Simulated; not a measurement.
# What TiPt (Pm-3m) distorts into, part 2 of 3

Which phase does TiPt (Pm-3m) fall into along its unstable mode, and how much energy does it gain?

DFT PBEsol, scalar-relativistic, plane waves, PAW; PAW set soft_1.

So far, highest frequency on the path or at a solved wavevector (cm⁻¹): step 2 (phonons on a q mesh) 246. Also lowest frequency on the path (cm⁻¹): step 2 -109.

## 4. The mode frozen in, largest atomic shift 0.22 Å

The atoms are moved along the unstable eigenvector, the largest shift by 0.22 Å, with the cell fixed.

File input.yaml:

```yaml
crystal:
  lattice:
    - [-3.1398317154, 0.0, 0.0]
    - [0.0, -3.1398317154, -3.1398317154]
    - [0.0, -3.1398317154, 3.1398317154]
  atoms:
    - { symbol: Ti, position: [0.5, 0.0385627372, 0.4860797079] }
    - { symbol: Ti, position: [0.5, 0.4614372628, 0.0139202921] }
    - { symbol: Pt, position: [0.0, 0.5466018859, 0.5168222463] }
    - { symbol: Pt, position: [0.0, 0.9533981141, 0.9831777537] }
kpoints:
  mp_grid: { grid: [14, 10, 10] }
hamiltonian:
  xc: pbesol
  pseudopotentials: { kind: paw, paw: { folder: soft_1 }, xc_functional: pbe }
scf:
  occupations: { method: methfessel_paxton, width: 0.2 }
output:
  forces: true
  stress: true
  eigenvalues: true
```

Started as:

```console
$ dft run input.yaml --threads 4 --pin off --max-ram 10240MiB --backend cpu --events-out ev --progress --plain --runs-dir out
```

Numbers of over 12 decimals in the logs are rounded to 6 here.

The log of the run:

```text
[...]
Crystal: 4 atoms, lattice volume = 61.908 Å³
Basis set: ecut = 420 eV, 1243 PW (Γ), exchange–correlation on 48×60×60 points (8 copies of the dense FFT grid, shifted against one another)
Bands: 36, of which v1, the nominal top of the filled ones, is band 30 counted from 1 (29 counted from 0)
Symmetry: 4 space group operations
[...]
k-points: 416 of 1400
[...]
k-point 0: bands = [... 26 lower, 17.4899, 18.2849, 19.0884, 19.3358, 19.6208, 19.8389, 20.2651, 21.4445, ... 2 higher]
  k-point 1: bands = [... 26 lower, 17.2327, 18.0230, 19.1721, 19.4077, 19.6480, 19.8129, 20.2526, 21.4473, ... 2 higher]
  k-point 2: bands = [... 26 lower, 16.8161, 17.3557, 19.0634, 19.4835, 19.6467, 20.0624, 20.2322, 20.9933, ... 2 higher]
  k-point 415: bands = [... 26 lower, 18.1131, 18.3071, 19.1830, 19.2325, 19.3627, 19.4039, 20.1461, 20.2533, ... 2 higher]
[key lines of the parts left out:]
SCF converged after 9 iterations
Free energy (F): -29721.840597 eV
Fermi energy:    19.151471 eV
P = ⅓ Tr σ = -0.9694 GPa (-9.694 kbar)
```

Elapsed: 11 s, on 4 threads of Arm Neoverse V2, shared host; peak memory 0.85 GiB.

Numbers from this step:

| Quantity | Value |
| --- | --- |
| pressure | -0.9694 GPa |
| energy from the undistorted cell | -30.92 meV/atom |

The energy, extrapolated to zero smearing, is -30.92 meV/atom against the undistorted cell.

The run ends at a pressure of -0.97 GPa, with forces up to 0.32 eV/Å.

## 5. Energy along the mode, all amplitudes (two of the runs are shown above)

An imaginary frequency means negative curvature, so the energy should fall and then rise again as anharmonic terms take over.

Numbers from this step:

* depth at the lowest point sampled: 30.92 meV/atom
* largest atomic shift at that point: 0.22 Å

The energy from the parent by largest atomic shift:

```
largest atomic shift (Å)  energy from the parent (meV/atom)
                   0.000                                  0
                   0.040                              -3.64
                   0.080                              -12.8
                   0.140                              -28.4
                   0.220                              -30.9
                   0.320                               29.4
```

Displacement at unit largest shift by atom:

```
atom  x (Å)   y (Å)   z (Å)   size
 Ti1  0.000  -0.352  -0.749  0.828
 Ti2  0.000   0.352   0.749  0.828
 Pt3  0.000  -0.905  -0.425  1.000
 Pt4  0.000   0.905   0.425  1.000
```

The lowest of the steps tried is at 0.22 Å, 30.9 meV/atom below the parent; the bottom of the well need not coincide with a step.

## 6. Relaxing from the distorted cell

Starting from the lowest point found, all atoms and the cell are let go, so that strain and other modes of the same symmetry can join in.

Edit input.yaml of step 4 so:

```diff
@@ -21 +21,6 @@
   eigenvalues: true
+relax:
+  adjacent_minimum: "off"
+  f_tol: 0.002
+  max_steps: 120
+  cell: { stress_tol: 0.03 }
```

The log of the run:

```text
[...]
Crystal: 4 atoms, lattice volume = 61.908 Å³
Basis set: ecut = 420 eV, 1243 PW (Γ), exchange–correlation on 48×60×60 points (8 copies of the dense FFT grid, shifted against one another)
Bands: 36, of which v1, the nominal top of the filled ones, is band 30 counted from 1 (29 counted from 0)
Symmetry: 4 space group operations
[...]
k-points: 416 of 1400
[...]
SCF iter   1: F=—  HF=-29734.709554 eV  |F-HF|=—  |Δ(HF+E_count)|=         —  Δρ=3.59e-1  dr2=1.46e2  ethr=3.10e-3  ⟨swp⟩=3.1  Hψ=44342  notcnv=0
[...]
SCF iter   9: F=-29721.840597 eV  HF=-29721.840597 eV  |F-HF|=3.17e-8  |Δ(HF+E_count)|=   3.95e-8  S|Δr|=    0.00e0  Δρ=6.68e-6  dr2=3.88e-8  ethr=1.67e-10  ⟨swp⟩=5.3  Hψ=53281  notcnv=0
SCF 1 converged in 9 iterations: F = -29721.840597 eV  dr2 = 3.88e-8
[...]
relax step   1: F+E_penalty+E_count = -29721.84059742 eV  Δ(F+E_penalty+E_count) = +0.000e0 eV  max|allowed force component| = 2.326e-1 eV/Å  Δτ_max = 0.0000 Å  P = -0.969 GPa  Ω = 61.908 Å³  (9 SCF iters, dr2 threshold 1.00e-7 eV, accepted)
Crystal: 4 atoms, lattice volume = 60.932 Å³
Basis set: ecut = 420 eV, 1183 PW (Γ), exchange–correlation on 48×60×60 points (8 copies of the dense FFT grid, shifted against one another)
[...]
SCF iter   6: F=-29722.032711 eV  HF=-29722.032712 eV  |F-HF|=8.55e-8  |Δ(HF+E_count)|=   3.40e-7  S|Δr|=    0.00e0  Δρ=1.66e-5  dr2=1.58e-7  ethr=6.67e-10  ⟨swp⟩=6.2  Hψ=66601  notcnv=0
SCF 2 converged in 6 iterations: F = -29722.032711 eV  dr2 = 1.58e-7
relax step   2: F+E_penalty+E_count = -29722.03271148 eV  Δ(F+E_penalty+E_count) = -1.921e-1 eV  max|allowed force component| = 3.003e-1 eV/Å  Δτ_max = 0.0445 Å  P = +0.996 GPa  Ω = 60.932 Å³  energy of the carried Pulay correction = +3.354e-4 eV  (6 SCF iters, dr2 threshold 4.00e-7 eV, accepted)
Crystal: 4 atoms, lattice volume = 59.959 Å³
Basis set: ecut = 420 eV, 1165 PW (Γ), exchange–correlation on 48×60×60 points (8 copies of the dense FFT grid, shifted against one another)
[...]
SCF iter   7: F=-29722.212397 eV  HF=-29722.212397 eV  |F-HF|=1.27e-8  |Δ(HF+E_count)|=   9.13e-8  S|Δr|=    0.00e0  Δρ=6.10e-6  dr2=2.67e-8  ethr=6.67e-10  ⟨swp⟩=5.9  Hψ=63130  notcnv=0
SCF 3 converged in 7 iterations: F = -29722.212397 eV  dr2 = 2.67e-8
relax step   3: F+E_penalty+E_count = -29722.21239685 eV  Δ(F+E_penalty+E_count) = -1.797e-1 eV  max|allowed force component| = 3.338e-1 eV/Å  Δτ_max = 0.0347 Å  P = +2.747 GPa  Ω = 59.959 Å³  energy of the carried Pulay correction = +6.751e-4 eV  (7 SCF iters, dr2 threshold 4.00e-7 eV, accepted)
[... from here on, the SCF cycles and remarks between the steps are left out ...]
relax step   4: F+E_penalty+E_count = -29722.22080314 eV  Δ(F+E_penalty+E_count) = -8.406e-3 eV  max|allowed force component| = 2.044e-1 eV/Å  Δτ_max = 0.0316 Å  P = +4.855 GPa  Ω = 59.517 Å³  energy of the carried Pulay correction = +8.314e-4 eV  (6 SCF iters, dr2 threshold 4.00e-7 eV, accepted)
relax step   5: F+E_penalty+E_count = -29722.30951487 eV  Δ(F+E_penalty+E_count) = -8.871e-2 eV  max|allowed force component| = 1.360e-1 eV/Å  Δτ_max = 0.0283 Å  P = -2.098 GPa  Ω = 61.124 Å³  energy of the carried Pulay correction = +2.692e-4 eV  (6 SCF iters, dr2 threshold 4.00e-7 eV, accepted)
relax step   6: F+E_penalty+E_count = -29722.33460319 eV  Δ(F+E_penalty+E_count) = -2.509e-2 eV  max|allowed force component| = 1.713e-1 eV/Å  Δτ_max = 0.0260 Å  P = -0.651 GPa  Ω = 60.724 Å³  energy of the carried Pulay correction = +4.076e-4 eV  (6 SCF iters, dr2 threshold 4.00e-7 eV, accepted)
relax step   7: F+E_penalty+E_count = -29722.17207726 eV  Δ(F+E_penalty+E_count) = +1.625e-1 eV  max|allowed force component| = 8.335e-1 eV/Å  Δτ_max = 0.1964 Å  P = +4.491 GPa  Ω = 59.142 Å³  energy of the carried Pulay correction = +9.646e-4 eV  (7 SCF iters, dr2 threshold 4.00e-7 eV, rejected (line search))
relax step   8: F+E_penalty+E_count = -29722.37671120 eV  Δ(F+E_penalty+E_count) = -4.211e-2 eV  max|allowed force component| = 3.570e-2 eV/Å  Δτ_max = 0.0898 Å  P = -0.242 GPa  Ω = 60.472 Å³  energy of the carried Pulay correction = +4.953e-4 eV  (10 SCF iters, accepted)
relax step   9: F+E_penalty+E_count = -29722.37718301 eV  Δ(F+E_penalty+E_count) = -4.718e-4 eV  max|allowed force component| = 1.209e-2 eV/Å  Δτ_max = 0.0068 Å  P = +0.026 GPa  Ω = 60.433 Å³  energy of the carried Pulay correction = +5.091e-4 eV  (5 SCF iters, dr2 threshold 4.00e-7 eV, accepted)
relax step  10: F+E_penalty+E_count = -29722.37722936 eV  Δ(F+E_penalty+E_count) = -4.635e-5 eV  max|allowed force component| = 2.156e-3 eV/Å  Δτ_max = 0.0019 Å  P = +0.014 GPa  Ω = 60.429 Å³  energy of the carried Pulay correction = +5.105e-4 eV  (5 SCF iters, dr2 threshold 1.66e-8 eV, accepted)
relax step  11: F+E_penalty+E_count = -29722.37722863 eV  Δ(F+E_penalty+E_count) = +7.365e-7 eV  max|allowed force component| = 3.296e-4 eV/Å  Δτ_max = 0.0003 Å  P = -0.004 GPa  Ω = 60.435 Å³  energy of the carried Pulay correction = +5.084e-4 eV  (5 SCF iters, dr2 threshold 2.90e-10 eV, accepted)
relax step  12: F+E_penalty+E_count = -29722.37717999 eV  Δ(F+E_penalty+E_count) = +4.864e-5 eV  max|allowed force component| = 3.826e-4 eV/Å  Δτ_max = 0.0000 Å  P = +0.026 GPa  Ω = 60.435 Å³  stress off target by 8.32e-2 GPa  SCF on the basis re-selected at this cell (its energy is not comparable with the rows above)  (6 SCF iters)
relax step  13: F+E_penalty+E_count = -29722.37717952 eV  Δ(F+E_penalty+E_count) = +4.668e-7 eV  max|allowed force component| = 3.663e-4 eV/Å  Δτ_max = 0.0002 Å  P = -0.017 GPa  Ω = 60.448 Å³  energy of the carried Pulay correction = -4.279e-6 eV  (4 SCF iters, dr2 threshold 1.73e-8 eV, accepted)
relax step  14: F+E_penalty+E_count = -29722.37718241 eV  Δ(F+E_penalty+E_count) = -2.891e-6 eV  max|allowed force component| = 4.147e-5 eV/Å  Δτ_max = 0.0000 Å  P = +0.000 GPa  Ω = 60.443 Å³  energy of the carried Pulay correction = -2.599e-6 eV  (4 SCF iters, dr2 threshold 4.09e-9 eV, accepted)
[...]
SCF iter   1: F=—  HF=-29722.377203 eV  |F-HF|=—  |Δ(HF+E_count)|=         —  Δρ=1.07e-6  dr2=3.06e-10  ethr=1.34e-8  ⟨swp⟩=3.2  Hψ=87123  notcnv=0
eigensolver tolerance schedule: the retry pair's looser diagonalisation over-reported the residual by 26249.82 of it (diagonalisation noise at 0.13 of the residual, at the tolerance the schedule requests for it); recorded, not acted on — ethr = c·dr2/N_el stays at c = 1.0e-1
[...]
SCF iter   2: F=—  HF=-29722.377185 eV  |F-HF|=—  |Δ(HF+E_count)|=   1.82e-5  S|Δr|=    0.00e0  Δρ=5.89e-7  dr2=9.71e-11  ethr=1.00e-12  ⟨swp⟩=3.0  Hψ=35740  notcnv=0
[...]
SCF iter   4: F=-29722.377185 eV  HF=-29722.377185 eV  |F-HF|=0.00e0  |Δ(HF+E_count)|=    0.00e0  S|Δr|=    0.00e0  Δρ=4.51e-8  dr2=1.25e-12  ethr=1.00e-12  ⟨swp⟩=5.0  Hψ=56423  notcnv=0
SCF 15 converged in 4 iterations: F = -29722.377185 eV  dr2 = 1.25e-12
relax step  15: F+E_penalty+E_count = -29722.37718513 eV  Δ(F+E_penalty+E_count) = -2.720e-6 eV  max|allowed force component| = 4.540e-5 eV/Å  Δτ_max = 0.0000 Å  P = -0.000 GPa  Ω = 60.443 Å³  stress off target by 8.92e-4 GPa  SCF on the basis re-selected at this cell (its energy is not comparable with the rows above)  (4 SCF iters)
basis re-selected at this cell: Δ(F+E_penalty+E_count) = -2.720e-6 eV, ΔP = -0.000 GPa vs the last step (what re-selecting the basis moved, of the pressure what is left beyond the Pulay correction that the steps carried, after the strain that the cell walked since its last selection, with what the two solves' SCF thresholds leave and, on support functions, any second-order correction that the steps lacked; it is no m [...]
SCF converged after 4 iterations
[...]
Free energy (F): -29722.377185 eV
[...]
Internal energy: -29722.377938 eV  (E = F + TS)
E sigma→0 (E₀):  -29722.377373 eV
Entropy (-TS):   0.000753 eV (0.188 meV/atom)
Fermi energy:    19.554296 eV
[...]
--- Forces (eV/Å), atoms counted from 1 ---
  atom   1  Ti     0.00000000     0.00000810     0.00000396
  atom   2  Ti     0.00000000    -0.00000810    -0.00000396
  atom   3  Pt     0.00000000    -0.00004540     0.00002380
  atom   4  Pt     0.00000000     0.00004540    -0.00002380
  max |Σ_I F_I| component: 6.78e-21 eV/Å
--- Stress (GPa, compression-positive) ---
        0.000892       0.000000       0.000000
        0.000000      -0.000401      -0.000018
        0.000000      -0.000018      -0.000577
  P = ⅓ Tr σ = -0.0000 GPa (-0.000 kbar)
--- Band table (eV; the first three rows and the last of 416) ---
  k-point 0: bands = [... 26 lower, 17.3631, 17.4878, 18.5102, 19.3122, 19.3608, 19.5388, 20.2929, 21.4816, ... 2 higher]
  k-point 1: bands = [... 26 lower, 17.3483, 17.5297, 18.8560, 19.0719, 19.2812, 19.5867, 20.3446, 21.5073, ... 2 higher]
  k-point 2: bands = [... 26 lower, 17.3174, 17.6224, 18.6569, 19.1738, 19.5077, 19.5407, 20.4694, 21.5298, ... 2 higher]
  k-point 415: bands = [... 26 lower, 20.0075, 20.0075, 20.2173, 20.2173, 20.7381, 20.7382, 20.8683, 20.8683, ... 2 higher]
--- Relaxed structure (13 steps of the walk, 12 accepted, 2 SCFs on fresh bases) ---
  F+E_penalty+E_count = -29722.37718513 eV   max|allowed force component| = 4.540e-5 eV/Å   (the final SCF, on the basis selected at the relaxed cell)
  cell:  # Å, volume = 60.4430 Å³
    - [-2.738824, 0.0, 0.0]
    - [0.0, -3.411301, -3.411310]
    - [0.0, -3.234677, 3.234686]
  atoms:
    - { symbol: Ti, position: [0.5, 0.053672, 0.500002] }
    - { symbol: Ti, position: [0.5, 0.446328, -1.6856595523861984e-6] }
    - { symbol: Pt, position: [0.0, 0.562967, 0.499998] }
    - { symbol: Pt, position: [0.0, 0.937033, 1.000002] }
```

Wall time 2.7 min (4 threads); peak memory 0.92 GiB.

The steps of the relaxation:

```
step  energy less that of the first step (eV)  largest force component (eV/Å)  pressure (GPa)  volume (Å³)
   1                                   0.0000                          0.2326           -0.97        61.91
   2                                  -0.1921                          0.3003            1.00        60.93
   3                                  -0.3718                          0.3338            2.75        59.96
   4                                  -0.3802                          0.2044            4.86        59.52
   5                                  -0.4689                          0.1360           -2.10        61.12
   6                                  -0.4940                          0.1713           -0.65        60.72
   7                                  -0.3315                          0.8335            4.49        59.14
   8                                  -0.5361                          0.0357           -0.24        60.47
   9                                  -0.5366                          0.0121            0.03        60.43
  10                                  -0.5366                          0.0022            0.01        60.43
  11                                  -0.5366                          0.0003            0.00        60.43
 12*                                  -0.5366                          0.0004            0.03        60.43
  13                                  -0.5366                          0.0004           -0.02        60.45
  14                                  -0.5366                          0.0000            0.00        60.44
 15*                                  -0.5366                          0.0000            0.00        60.44
```

Relaxation steps marked * repeat the geometry before them on a plane-wave basis chosen anew for their cell, so energy and pressure can jump there. Relaxation step 7 was tried and not accepted.

Forces are held to the 4 operations that the run works with; a distortion that breaks them can't arise in this run.

```
     cell as run  before  after   change
           a (Å)   3.140  2.739  -12.8 %
           b (Å)   4.440  4.824   +8.6 %
           c (Å)   4.440  4.575   +3.0 %
volume (Å³/atom)   15.48  15.11   -2.4 %
```

The atoms that moved most (Å, as changes of fractional coordinates times the final cell):

```
atom     dx      dy      dz  length
 Pt4  0.000   0.001   0.110   0.110
 Pt3  0.000  -0.001  -0.110   0.110
 Ti1  0.000  -0.097  -0.007   0.097
 Ti2  0.000   0.097   0.007   0.097
```

Final coordinates:

```cif
data_structure
_symmetry_space_group_name_H-M 'P 1'
_symmetry_Int_Tables_number 1
_cell_length_a 2.7388
_cell_length_b 4.8243
_cell_length_c 4.5745
_cell_angle_alpha 90.000
_cell_angle_beta 90.000
_cell_angle_gamma 90.000
_cell_volume 60.44
loop_
_atom_site_label
_atom_site_type_symbol
_atom_site_fract_x
_atom_site_fract_y
_atom_site_fract_z
_atom_site_occupancy
Ti1 Ti 0.50000 0.05367 0.50000 1
Ti2 Ti 0.50000 0.44633 0.00000 1
Pt3 Pt 0.00000 0.56297 0.50000 1
Pt4 Pt 0.00000 0.93703 0.00000 1
```

Numbers from this step:

```
pressure        : -2.89e-5 GPa
volume per atom : 15.11 Å³
```

The distorted start has space group P2/m; the relaxation ends in Pmma.

## 7. The new phase in its own primitive cell

The relaxed structure is symmetrised, reduced to its primitive cell and relaxed tightly, as its phonons need.

input.yaml, the sections that differ from step 6:

```yaml
crystal:
  lattice:
    - [4.57453013, 0.0, 0.0]
    - [0.0, 2.7388241401, 0.0]
    - [0.0, 0.0, 4.8243145108]
  atoms:
    - { symbol: Ti, position: [0.25, 0.5, 0.8036717332] }
    - { symbol: Ti, position: [0.75, 0.5, 0.1963282668] }
    - { symbol: Pt, position: [0.25, 0.0, 0.312967318] }
    - { symbol: Pt, position: [0.75, 0.0, 0.687032682] }
kpoints:
  mp_grid: { grid: [10, 16, 10] }
relax:
  adjacent_minimum: "off"
  f_tol: 0.001
  max_steps: 60
  cell: { stress_tol: 0.01 }
# hamiltonian, scf, output: as in step 6
```

The log of the run:

```text
[...]
Crystal: 4 atoms, lattice volume = 60.443 Å³
Basis set: ecut = 420 eV, 1167 PW (Γ), exchange–correlation on 64×40×72 points (8 copies of the dense FFT grid, shifted against one another)
Bands: 36, of which v1, the nominal top of the filled ones, is band 30 counted from 1 (29 counted from 0)
Symmetry: 8 space group operations
[...]
k-points: 324 of 1600
[...]
--- Relaxed structure (3 steps of the walk, 3 accepted, 1 SCFs on fresh bases) ---
[...]
cell:  # Å, volume = 60.4388 Å³
    - [4.574421, 0, 0]
    - [0, 2.739362, 0]
    - [0, 0, 4.823144]
  atoms:
    - { symbol: Ti, position: [0.25, 0.5, 0.803721] }
    - { symbol: Ti, position: [0.75, 0.5, 0.196279] }
    - { symbol: Pt, position: [0.25, 0, 0.312966] }
    - { symbol: Pt, position: [0.75, 0, 0.687034] }
[key lines of the parts left out:]
SCF converged after 5 iterations
Free energy (F): -29722.377726 eV
Fermi energy:    19.552954 eV
P = ⅓ Tr σ = -0.0002 GPa (-0.002 kbar)
```

Wall time 32 s (4 threads); peak memory 0.79 GiB.

Little changed from the start: no atom moved by 0.005 Å and no cell edge by 0.1 %.

Numbers from this step:

* pressure: -2.45e-4 GPa

The largest force component left is 0.073 meV/Å and the pressure is 0.000 GPa, within the tolerances set. The cell now holds 15.11 Å³/atom.

(Continued in part 3 of 3.)

[Logs are printed without paths, hosts, clocks, repeated set-up lines and the standing remarks that a program may print on its own settings, such as how far it seeks lower states.]

[Hosts, paths, dates, database ids (printed as entryN), source tags and the programs' standing remarks are cut or masked in the printed files.]
